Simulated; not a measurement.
## The substitutional impurity F_O in SiO2 (P3_121) at charge −1

One charge state (−1) of a substitutional impurity in SiO2 (P3_121), run in a cell of 72 host atoms with 1 O taken out and 1 F put in.

Main program and level: unnamed code; plane-wave PAW DFT, r2SCAN; relaxation and single points of a defect supercell at fixed charge in a uniform background.

## 1. The starting structure

The cell holds 72 atoms: 24 Si, 47 O and 1 F. Its edges and angles: a = 9.842 Å, b = 9.842 Å, c = 10.833 Å, α = 90.0°, β = 90.0°, γ = 120.0°. It derives from SiO2 (space group P3_121). Nearest the centre at fractional (0.293, 0.428, 0.559): F14 at 0.00 Å, Si10 at 1.61 Å, Si30 at 1.62 Å, O16 at 2.62 Å, O34 at 2.62 Å, O9 at 2.62 Å, O35 at 2.64 Å, O4 at 2.65 Å. The cell carries charge −1.

Coordinates:

```xyz
72
Lattice="9.8422 0.0000 0.0000 -4.9211 8.5236 0.0000 0.0000 0.0000 10.8331" Properties=species:S:1:pos:R:3 pbc="T T T"
Si    1.3066    2.2631    0.0000
Si   -1.1539    1.9987    3.6110
Si    2.3079    0.0000    1.8055
O     0.3072    1.7610    4.2497
O     0.7818    3.6474    0.6387
O    -1.0891    3.1152    2.4442
O     1.3715    1.1466    1.1668
O     3.2424    0.6144    2.9723
O     2.7678    2.5008    4.7778
Si    1.3066    2.2631    5.4165
Si   -1.1539    1.9987    9.0276
Si    2.3079    0.0000    7.2220
O     0.3072    1.7610    9.6663
F     0.7818    3.6474    6.0552
O    -1.0891    3.1152    7.8608
O     1.3715    1.1466    6.5833
O     3.2424    0.6144    8.3889
O     2.7678    2.5008   10.1944
Si   -1.1539    6.5249    0.0000
Si   -3.6145    6.2605    3.6110
Si   -0.1527    4.2618    1.8055
O    -2.1533    6.0228    4.2497
O    -1.6787    7.9092    0.6387
O    -3.5496    7.3770    2.4442
O    -1.0891    5.4084    1.1668
O     0.7818    4.8762    2.9723
O     0.3072    6.7626    4.7778
Si   -1.1539    6.5249    5.4165
Si   -3.6145    6.2605    9.0276
Si   -0.1527    4.2618    7.2220
O    -2.1533    6.0228    9.6663
O    -1.6787    7.9092    6.0552
O    -3.5496    7.3770    7.8608
O    -1.0891    5.4084    6.5833
O     0.7818    4.8762    8.3889
O     0.3072    6.7626   10.1944
Si    6.2277    2.2631    0.0000
Si    3.7672    1.9987    3.6110
Si    7.2290    0.0000    1.8055
O     5.2283    1.7610    4.2497
O     5.7029    3.6474    0.6387
O     3.8320    3.1152    2.4442
O     6.2926    1.1466    1.1668
O     8.1635    0.6144    2.9723
O     7.6889    2.5008    4.7778
Si    6.2277    2.2631    5.4165
Si    3.7672    1.9987    9.0276
Si    7.2290    0.0000    7.2220
O     5.2283    1.7610    9.6663
O     5.7029    3.6474    6.0552
O     3.8320    3.1152    7.8608
O     6.2926    1.1466    6.5833
O     8.1635    0.6144    8.3889
O     7.6889    2.5008   10.1944
Si    3.7672    6.5249    0.0000
Si    1.3066    6.2605    3.6110
Si    4.7684    4.2618    1.8055
O     2.7678    6.0228    4.2497
O     3.2424    7.9092    0.6387
O     1.3715    7.3770    2.4442
O     3.8320    5.4084    1.1668
O     5.7029    4.8762    2.9723
O     5.2283    6.7626    4.7778
Si    3.7672    6.5249    5.4165
Si    1.3066    6.2605    9.0276
Si    4.7684    4.2618    7.2220
O     2.7678    6.0228    9.6663
O     3.2424    7.9092    6.0552
O     1.3715    7.3770    7.8608
O     3.8320    5.4084    6.5833
O     5.7029    4.8762    8.3889
O     5.2283    6.7626   10.1944
```

Known beforehand: the electronic dielectric constant, (2.49, 2.49, 2.52), and the static one, (4.64, 4.64, 4.86), computed on the host (DFPT, PBEsol, on the r2SCAN cell), and a cell off the functional's own equilibrium shifts the ionic part.

The cell's shortest repeat is 9.8 Å.

## 2. Relaxing the atoms, r2SCAN

Each atom starts 0.05 Å or so off its site in a random direction. Forces are taken at one point at (¼, ¼, ¼). The cell holds 1 electron more than the neutral one, with a uniform background that keeps it neutral on the whole.

qm1.relax/input.yaml reads:

```yaml
crystal:
  lattice:
    - [4.92110207, 0.0, 0.0]
    - [-2.46055103, 4.2617994, 0.0]
    - [0.0, 0.0, 5.41653476]
  atoms:
    - { symbol: Si, position: [0.53102872, 0.53102872, 0.0] }
    - { symbol: Si, position: [0.0, 0.46897128, 0.66666667] }
    - { symbol: Si, position: [0.46897128, 0.0, 0.33333333] }
    - { symbol: O, position: [0.26903805, 0.413213, 0.78458424] }
    - { symbol: O, position: [0.586787, 0.85582505, 0.11791757] }
    - { symbol: O, position: [0.14417495, 0.73096195, 0.4512509] }
    - { symbol: O, position: [0.413213, 0.26903805, 0.21541576] }
    - { symbol: O, position: [0.73096195, 0.14417495, 0.5487491] }
    - { symbol: O, position: [0.85582505, 0.586787, 0.88208243] }
  supercell: [2, 2, 2]
  defects: [{ substitution: { at: 13, symbol: F } }]
total_charge: -1
basis:
  ecutwfc: 500
  xc_grid: 2
hamiltonian:
  xc: r2scan
  pseudopotentials: { kind: paw, paw: { folder: soft_1 } }
kpoints:
  mp_grid: { grid: [1, 1, 1], shift: [0.25, 0.25, 0.25] }
scf:
  occupations: { method: fixed }
  max_iter: 80
output:
  forces: true
  charged_corrections: { epsilon: [2.49, 2.49, 2.52], static_epsilon: [4.64, 4.64, 4.86] }
relax:
  f_tol: 0.02
  max_steps: 80
  random_displacement: { amplitude: 0.05, seed: 3007 }
checkpoint:
  write: "../qm1.relax.run"
  compress: false
  write_wavefunctions: true
  write_every: 100000
```

Command:

```console
dft run input.yaml --threads 4 --pin off --max-ram 15073MiB --backend cpu --events-out ev --progress --plain --runs-dir out
```

Numbers of over 12 decimals in the logs are rounded to 6 here.

The log of the run:

```text
[... repeated set-up lines and file paths are left out, and long positions are rounded to six places ...]
Engine: dft, aarch64-unknown-linux-gnu
Pseudopotentials: kind: paw
Pseudopotential: Si, paw, valence charge 4, recommended cutoff 500 eV (meta_gga), soft_1/Si.paw
Pseudopotential: O, paw, valence charge 6, recommended cutoff 500 eV (meta_gga), soft_1/O.paw
Pseudopotential: F, paw, valence charge 7, recommended cutoff 500 eV (meta_gga), soft_1/F.paw
Functional definition: r2SCAN
  parameter k0 = 0.174
  parameter k1 = 0.065
  parameter a1 = 4.9479
  exchange = r2scan_x(k0 = k0, k1 = k1, a1 = a1)
  correlation = r2scan_c
Crystal: 72 atoms, lattice volume = 908.797 Å³
Basis set: ecut = 500 eV, 23025 PW (Γ), exchange–correlation on 144×144×160 points (8 copies of the dense FFT grid, shifted against one another)
Bands: 265, of which v1, the nominal top of the filled ones, is band 193 counted from 1 (192 counted from 0)
Symmetry: 1 space group operations
k-points: 1
Non-local potential: Si, projectors of the file, l = 0: 2, l = 1: 2, l = 2: 1
Non-local potential: O, projectors of the file, l = 0: 2, l = 1: 2, l = 2: 1
Non-local potential: F, projectors of the file, l = 0: 2, l = 1: 2, l = 2: 1
PAW form: soft (Blöchl's): semilocal exchange-correlation on the pseudo side does not see the compensation charge
PAW frozen core: Si, regenerated for the run's functional (the file was generated under x = pbe(κ = 0.804, μ = 0.219515), c = pbe(β = 0.066725))
PAW frozen core: O, regenerated for the run's functional (the file was generated under x = pbe(κ = 0.804, μ = 0.219515), c = pbe(β = 0.066725))
PAW frozen core: F, regenerated for the run's functional (the file was generated under x = pbe(κ = 0.804, μ = 0.219515), c = pbe(β = 0.066725))
PAW one-centre angular grid: Si, 302 points (default); XC on 160 Gauss nodes
PAW one-centre angular grid: O, 302 points (default); XC on 160 Gauss nodes
PAW one-centre angular grid: F, 302 points (default); XC on 160 Gauss nodes
Initial density: superposition of atomic densities (chi_scale 0.1, normalization cell, long waves kept (reshape's long-wave potential 0.31 eV rms))
Initial wavefunctions: pseudopotential atomic-orbital guess
Functional: x = r2scan, c = r2scan; τ floored in thin density (d = 2e-4 eV/Å³)
SCF iter   1: F=—  HF=-42977.781939 eV  |F-HF|=—  |Δ(HF+E_count)|=         —  Δρ=1.30e-1  dr2=1.51e2  dr2_τ=1.64e1  ethr=3.10e-3  ⟨swp⟩=6.0  Hψ=866  notcnv=0  defer=70
preconditioner: auto → Resta (q_TF=auto, 2.365 Å⁻¹)  ε∞=2.9  [insulator: Δε(μ)=0.626 eV  Ē_g=15.254 eV  n_scr=212 (ndim 8)  ℏωp=21.0 eV  f_vac=0.005  ε∞_Penn≈2.9]
SCF iter   2: F=—  HF=-42942.763457 eV  |F-HF|=—  |Δ(HF+E_count)|=    3.50e1  Δρ=4.51e-2  dr2=9.78e0  dr2_τ=2.83e0  ethr=3.10e-3  ⟨swp⟩=5.0  Hψ=630  notcnv=0  defer=68
SCF iter   3: F=—  HF=-42945.100281 eV  |F-HF|=—  |Δ(HF+E_count)|=    2.34e0  Δρ=2.23e-2  dr2=2.48e0  dr2_τ=1.85e-1  ethr=2.53e-3  ⟨swp⟩=3.0  Hψ=399  notcnv=0  defer=69
SCF iter   4: F=—  HF=-42945.543057 eV  |F-HF|=—  |Δ(HF+E_count)|=   4.43e-1  Δρ=4.55e-3  dr2=1.14e-1  dr2_τ=1.27e-2  ethr=6.44e-4  ⟨swp⟩=3.0  Hψ=353  notcnv=0  defer=69
SCF iter   5: F=—  HF=-42945.536378 eV  |F-HF|=—  |Δ(HF+E_count)|=   6.68e-3  Δρ=1.33e-3  dr2=1.26e-2  dr2_τ=1.22e-3  ethr=2.95e-5  ⟨swp⟩=3.0  Hψ=615  notcnv=0  defer=70
SCF iter   6: F=—  HF=-42945.540235 eV  |F-HF|=—  |Δ(HF+E_count)|=   3.86e-3  Δρ=4.56e-4  dr2=3.62e-3  dr2_τ=2.01e-4  ethr=3.27e-6  ⟨swp⟩=3.0  Hψ=397  notcnv=0  defer=70
SCF iter   7: F=—  HF=-42945.541566 eV  |F-HF|=—  |Δ(HF+E_count)|=   1.33e-3  Δρ=1.32e-4  dr2=1.39e-4  dr2_τ=1.66e-5  ethr=9.37e-7  ⟨swp⟩=2.0  Hψ=412  notcnv=0  defer=70
SCF iter   8: F=—  HF=-42945.541640 eV  |F-HF|=—  |Δ(HF+E_count)|=   7.39e-5  Δρ=5.79e-5  dr2=2.21e-5  dr2_τ=3.03e-6  ethr=3.60e-8  ⟨swp⟩=2.0  Hψ=392  notcnv=0  defer=70
SCF iter   9: F=-42945.541646 eV  HF=-42945.541645 eV  |F-HF|=9.39e-7  |Δ(HF+E_count)|=   4.67e-6  Δρ=1.36e-5  dr2=1.47e-6  dr2_τ=1.25e-7  ethr=2.59e-9  ⟨swp⟩=6.0  Hψ=832  notcnv=0
SCF 1 converged in 9 iterations: F = -42945.541646 eV  dr2 = 1.47e-6
  greatest PAW one-centre occupation: 0.950 electrons in one spin orbital (limit 2), on the F atom at site 13 (counted from 0), in its partial waves of l = 0
relax step   1: F+E_penalty+E_count = -42945.54164597 eV  Δ(F+E_penalty+E_count) = +0.000e0 eV  max|allowed force component| = 4.604e0 eV/Å  Δτ_max = 0.0000 Å  (9 SCF iters, dr2 threshold 1.00e-5 eV, accepted)
[... the SCF cycles and remarks between the steps are left out from here to the last step ...]
relax step   2: F+E_penalty+E_count = -42947.78619009 eV  Δ(F+E_penalty+E_count) = -2.245e0 eV  max|allowed force component| = 2.821e0 eV/Å  Δτ_max = 0.0739 Å  (6 SCF iters, dr2 threshold 1.00e-4 eV, accepted)
relax step   3: F+E_penalty+E_count = -42949.72826848 eV  Δ(F+E_penalty+E_count) = -1.942e0 eV  max|allowed force component| = 2.208e0 eV/Å  Δτ_max = 0.1542 Å  (7 SCF iters, dr2 threshold 1.00e-4 eV, accepted)
relax step   4: F+E_penalty+E_count = -42950.54816905 eV  Δ(F+E_penalty+E_count) = -8.199e-1 eV  max|allowed force component| = 3.205e0 eV/Å  Δτ_max = 0.2000 Å  (6 SCF iters, dr2 threshold 1.00e-4 eV, accepted)
relax step   5: F+E_penalty+E_count = -42951.47061701 eV  Δ(F+E_penalty+E_count) = -9.224e-1 eV  max|allowed force component| = 2.311e0 eV/Å  Δτ_max = 0.1949 Å  (6 SCF iters, dr2 threshold 1.00e-4 eV, accepted)
relax step   6: F+E_penalty+E_count = -42952.16061751 eV  Δ(F+E_penalty+E_count) = -6.900e-1 eV  max|allowed force component| = 1.302e0 eV/Å  Δτ_max = 0.1967 Å  (6 SCF iters, dr2 threshold 1.00e-4 eV, accepted)
relax step   7: F+E_penalty+E_count = -42952.62593913 eV  Δ(F+E_penalty+E_count) = -4.653e-1 eV  max|allowed force component| = 6.773e-1 eV/Å  Δτ_max = 0.2000 Å  (6 SCF iters, dr2 threshold 1.00e-4 eV, accepted)
relax step   8: F+E_penalty+E_count = -42952.97469557 eV  Δ(F+E_penalty+E_count) = -3.488e-1 eV  max|allowed force component| = 5.208e-1 eV/Å  Δτ_max = 0.2000 Å  (6 SCF iters, dr2 threshold 1.00e-4 eV, accepted)
relax step   9: F+E_penalty+E_count = -42953.25467034 eV  Δ(F+E_penalty+E_count) = -2.800e-1 eV  max|allowed force component| = 6.864e-1 eV/Å  Δτ_max = 0.2000 Å  (6 SCF iters, dr2 threshold 7.35e-5 eV, accepted)
relax step  10: F+E_penalty+E_count = -42953.54237679 eV  Δ(F+E_penalty+E_count) = -2.877e-1 eV  max|allowed force component| = 1.083e0 eV/Å  Δτ_max = 0.1977 Å  (6 SCF iters, dr2 threshold 1.00e-4 eV, accepted)
[...]
relax step  15: F+E_penalty+E_count = -42954.54463216 eV  Δ(F+E_penalty+E_count) = -2.823e-2 eV  max|allowed force component| = 3.964e-1 eV/Å  Δτ_max = 0.2000 Å  (6 SCF iters, dr2 threshold 3.51e-5 eV, accepted)
relax step  16: F+E_penalty+E_count = -42954.55897421 eV  Δ(F+E_penalty+E_count) = -1.434e-2 eV  max|allowed force component| = 2.984e-1 eV/Å  Δτ_max = 0.0510 Å  (6 SCF iters, dr2 threshold 5.47e-5 eV, accepted)
relax step  17: F+E_penalty+E_count = -42954.56693816 eV  Δ(F+E_penalty+E_count) = -7.964e-3 eV  max|allowed force component| = 1.654e-1 eV/Å  Δτ_max = 0.0545 Å  (5 SCF iters, dr2 threshold 5.05e-5 eV, accepted)
relax step  18: F+E_penalty+E_count = -42954.57103920 eV  Δ(F+E_penalty+E_count) = -4.101e-3 eV  max|allowed force component| = 3.041e-2 eV/Å  Δτ_max = 0.0178 Å  (5 SCF iters, dr2 threshold 8.40e-6 eV, accepted)
relax step  19: F+E_penalty+E_count = -42954.57144567 eV  Δ(F+E_penalty+E_count) = -4.065e-4 eV  max|allowed force component| = 1.326e-2 eV/Å  Δτ_max = 0.0107 Å  (6 SCF iters, accepted)
relax step  20: F+E_penalty+E_count = -42954.57189939 eV  Δ(F+E_penalty+E_count) = -4.537e-4 eV  max|allowed force component| = 1.933e-2 eV/Å  Δτ_max = 0.0209 Å  (7 SCF iters, accepted)
relax step  21: F+E_penalty+E_count = -42954.57225451 eV  Δ(F+E_penalty+E_count) = -3.551e-4 eV  max|allowed force component| = 3.845e-2 eV/Å  Δτ_max = 0.0312 Å  (7 SCF iters, accepted)
relax step  22: F+E_penalty+E_count = -42954.57248107 eV  Δ(F+E_penalty+E_count) = -2.266e-4 eV  max|allowed force component| = 2.096e-2 eV/Å  Δτ_max = 0.0144 Å  (5 SCF iters, dr2 threshold 1.48e-6 eV, accepted)
SCF iter   1: F=—  HF=-42954.570501 eV  |F-HF|=—  |Δ(HF+E_count)|=         —  Δρ=3.95e-4  dr2=9.02e-4  dr2_τ=1.49e-2  ethr=2.37e-6  ⟨swp⟩=5.0  Hψ=554  notcnv=0  defer=70
SCF iter   2: F=—  HF=-42954.572007 eV  |F-HF|=—  |Δ(HF+E_count)|=   1.51e-3  Δρ=2.17e-4  dr2=3.11e-4  dr2_τ=1.54e-5  ethr=2.34e-7  ⟨swp⟩=2.0  Hψ=468  notcnv=0  defer=70
SCF iter   3: F=—  HF=-42954.571935 eV  |F-HF|=—  |Δ(HF+E_count)|=   7.22e-5  Δρ=7.86e-5  dr2=2.80e-5  dr2_τ=6.47e-6  ethr=8.06e-8  ⟨swp⟩=2.0  Hψ=391  notcnv=0  defer=67
SCF iter   4: F=—  HF=-42954.572688 eV  |F-HF|=—  |Δ(HF+E_count)|=   7.53e-4  Δρ=2.96e-5  dr2=3.33e-6  dr2_τ=4.59e-7  ethr=7.26e-9  ⟨swp⟩=2.0  Hψ=391  notcnv=0  defer=67
SCF iter   5: F=—  HF=-42954.572690 eV  |F-HF|=—  |Δ(HF+E_count)|=   2.17e-6  Δρ=1.06e-5  dr2=5.99e-7  dr2_τ=6.37e-8  ethr=8.63e-10  ⟨swp⟩=2.0  Hψ=391  notcnv=0  defer=67
SCF iter   6: F=-42954.572690 eV  HF=-42954.572690 eV  |F-HF|=1.25e-8  |Δ(HF+E_count)|=   2.06e-7  Δρ=2.55e-6  dr2=3.58e-8  dr2_τ=2.96e-9  ethr=2.59e-11  ⟨swp⟩=4.0  Hψ=1094  notcnv=0
SCF 23 converged in 6 iterations: F = -42954.572690 eV  dr2 = 3.58e-8
relax step  23: F+E_penalty+E_count = -42954.57269001 eV  Δ(F+E_penalty+E_count) = -2.089e-4 eV  max|allowed force component| = 1.743e-2 eV/Å  Δτ_max = 0.0087 Å  (6 SCF iters, accepted)
NSCF: frozen V_eff on 1 k-points
the band table was solved once a step of the walk had ended and its energy, with any forces and stress, was formed, with the checks that follow a solve (1430 applications of the Hamiltonian). They found nothing against the state; [...]
iter 1 solved again at ethr=9.27e-12 eV; its pass at ethr=3.10e-3 eV (dr2=3.58e-8 eV) is discarded
SCF iter   1: F=—  HF=-42954.572690 eV  |F-HF|=—  |Δ(HF+E_count)|=         —  Δρ=2.55e-6  dr2=3.59e-8  dr2_τ=2.96e-9  ethr=9.27e-12  ⟨swp⟩=1.0  Hψ=736  notcnv=0
SCF iter   2: F=-42954.572690 eV  HF=-42954.572690 eV  |F-HF|=1.53e-9  |Δ(HF+E_count)|=   2.63e-9  Δρ=9.61e-7  dr2=6.29e-9  dr2_τ=4.53e-10  ethr=9.27e-12  ⟨swp⟩=4.0  Hψ=754  notcnv=0
SCF 24 converged in 2 iterations: F = -42954.572690 eV  dr2 = 6.29e-9
NSCF: frozen V_eff on 1 k-points
the band table was solved once a step of the walk had ended and its energy, with any forces and stress, was formed, with the checks that follow a solve (928 applications of the Hamiltonian). They found nothing against the state; [...]
SCF converged after 2 iterations
Free energy (F): -42954.572690 eV
Harris-Foulkes:  -42954.572690 eV  (|F-HF|=1.53e-9)
Internal energy: -42954.572690 eV  (E = F + TS)
E sigma→0 (E₀):  -42954.572690 eV
Fermi energy:    3.911531 eV
--- Per-component energies (eV) ---
  E_band       = -1930.358065
  E_kinetic    = 9441.199844
  E_local      = -23722.499705  (includes V_loc(G=0)·N_el)
  E_nonlocal   = 3028.269603
  E_hartree    = 8739.363250
  E_xc         = -4735.182467
  E_vxc        = -6243.961806  (∫ρ·V_xc dr)
  E_paw        = -20447.981341  (= ΣΔE_a)
  E_vpaw       = -2302.915738  (= ΣTr[D̂ρ^β])
  E_aug_tail   = 0.013608  (compensation charges beyond the density's cutoff)
  E_vtau       = 390.810311  (kinetic-family band-sum trace: ∫τ·v_τ [+ j·A + Jᵃ·Aᵃ] dr)
  E_ewald      = -15254.388463
  E_core_change = -3.367019  (= ΣΔE_core)
  E_smearing   = -0.000000  (= −TS)
  E_closure    = 0.000000  (closes the sum)
  E_deformation_potential = -11.841002  (in the stress; not in F)
  Σ components = -42954.572690   (vs F -42954.572690, Δ=0.00e0)
--- Forces (eV/Å), atoms counted from 1 ---
  atom   1  Si     0.00001117    -0.00230930     0.00231888
  atom   2  Si     0.00285128    -0.00186822     0.00427527
  [... 1 atom left out ...]
  atom   4  O     -0.00705550     0.00111427    -0.00398694
  [... 4 atoms left out ...]
  atom   9  O      0.00834646    -0.00565110    -0.00941538
  atom  10  Si    -0.00559475     0.01739582    -0.00583591
  [... 3 atoms left out ...]
  atom  14  F     -0.00270137    -0.01014199     0.00598412
  atom  15  O     -0.00616751     0.00159021    -0.00123312
  atom  16  O     -0.00320347     0.00409633     0.00169085
  [... 9 atoms left out ...]
  atom  26  O     -0.00231044     0.00133265     0.00429396
  [... 3 atoms left out ...]
  atom  30  Si     0.00559427    -0.00566796     0.00029175
  [... 3 atoms left out ...]
  atom  34  O      0.00538811    -0.00261180    -0.00394184
  atom  35  O     -0.00103001     0.00274521     0.00024025
  [... 37 atoms left out ...]
  max |Σ_I F_I| component: 1.55e-3 eV/Å
--- Charged-cell corrections in eV (Makov–Payne, q = -1.000 e, ε = [4.640, 4.640, 4.860]) ---
  F (periodic)     = -42954.572690  (uncorrected; the corrections below are reported, never added to it)
  E_corr1          = +0.447975  (monopole, q²α_M/2ε̄L, of the cell on which ε is isotropic)
  F Makov-Payne    = -42954.124716  (F + E_corr1; no measured alignment; for a localised charge, not one spread in a band: unchecked)
  no potential alignment in this run, which stands beside a crystal: run the host's input off dft write-host-input, and read the two finished runs by dft place-levels (neither reads a slab, a wire or a sheet, whose cell leaves a vacuum)
--- Band table (eV) ---
  k-point 0: bands = ["-19.9170", "-18.2445", "-18.0914", "-18.0642", [... 257 left out ...] "14.9329", "14.9745", "15.0415", "15.0521"]
--- Relaxed structure (23 steps of the walk, 23 accepted, 0 SCFs on fresh bases) ---
  F+E_penalty+E_count = -42954.57269001 eV   max|allowed force component| = 1.743e-2 eV/Å
  atoms:
    - { symbol: Si, position: [0.251620, 0.253507, 0.001374] }
    - { symbol: Si, position: [0.016891, 0.244445, 0.342910] }
    [... 1 atom left out ...]
    - { symbol: O, position: [0.142139, 0.210824, 0.407978] }
    [... 4 atoms left out ...]
    - { symbol: O, position: [0.435486, 0.279877, 0.460060] }
    - { symbol: Si, position: [0.284974, 0.300841, 0.512231] }
    [... 3 atoms left out ...]
    - { symbol: F, position: [0.368724, 0.479108, 0.438890] }
    - { symbol: O, position: [0.067048, 0.351547, 0.727886] }
    - { symbol: O, position: [0.220698, 0.141861, 0.609491] }
    [... 9 atoms left out ...]
    - { symbol: O, position: [0.396021, 0.613754, 0.236042] }
    [... 3 atoms left out ...]
    - { symbol: Si, position: [0.235761, 0.458990, 0.657599] }
    [... 3 atoms left out ...]
    - { symbol: O, position: [0.212895, 0.599847, 0.596297] }
    - { symbol: O, position: [0.365455, 0.549918, 0.769564] }
    [... 37 atoms left out ...]
```

Elapsed: 6.6 min, on 4 threads of Arm Neoverse V1, shared host; peak memory 2.1 GiB; 25 min of CPU time.

[end of part 1 of 2]

[Logs are printed without paths, hosts, clocks, repeated set-up lines and the standing remarks that a program may print on its own settings, such as how far it seeks lower states.]

[Hosts, paths, dates, database ids (printed as entryN), source tags and the programs' standing remarks are cut or masked in the printed files.]

[A defect's name tells the site on which it was built; relaxed atoms can leave that site.]

[For some hosts the program warned that the k-mesh of the response run may be too coarse for force constants and the static dielectric constant; such warnings are not shown here.]
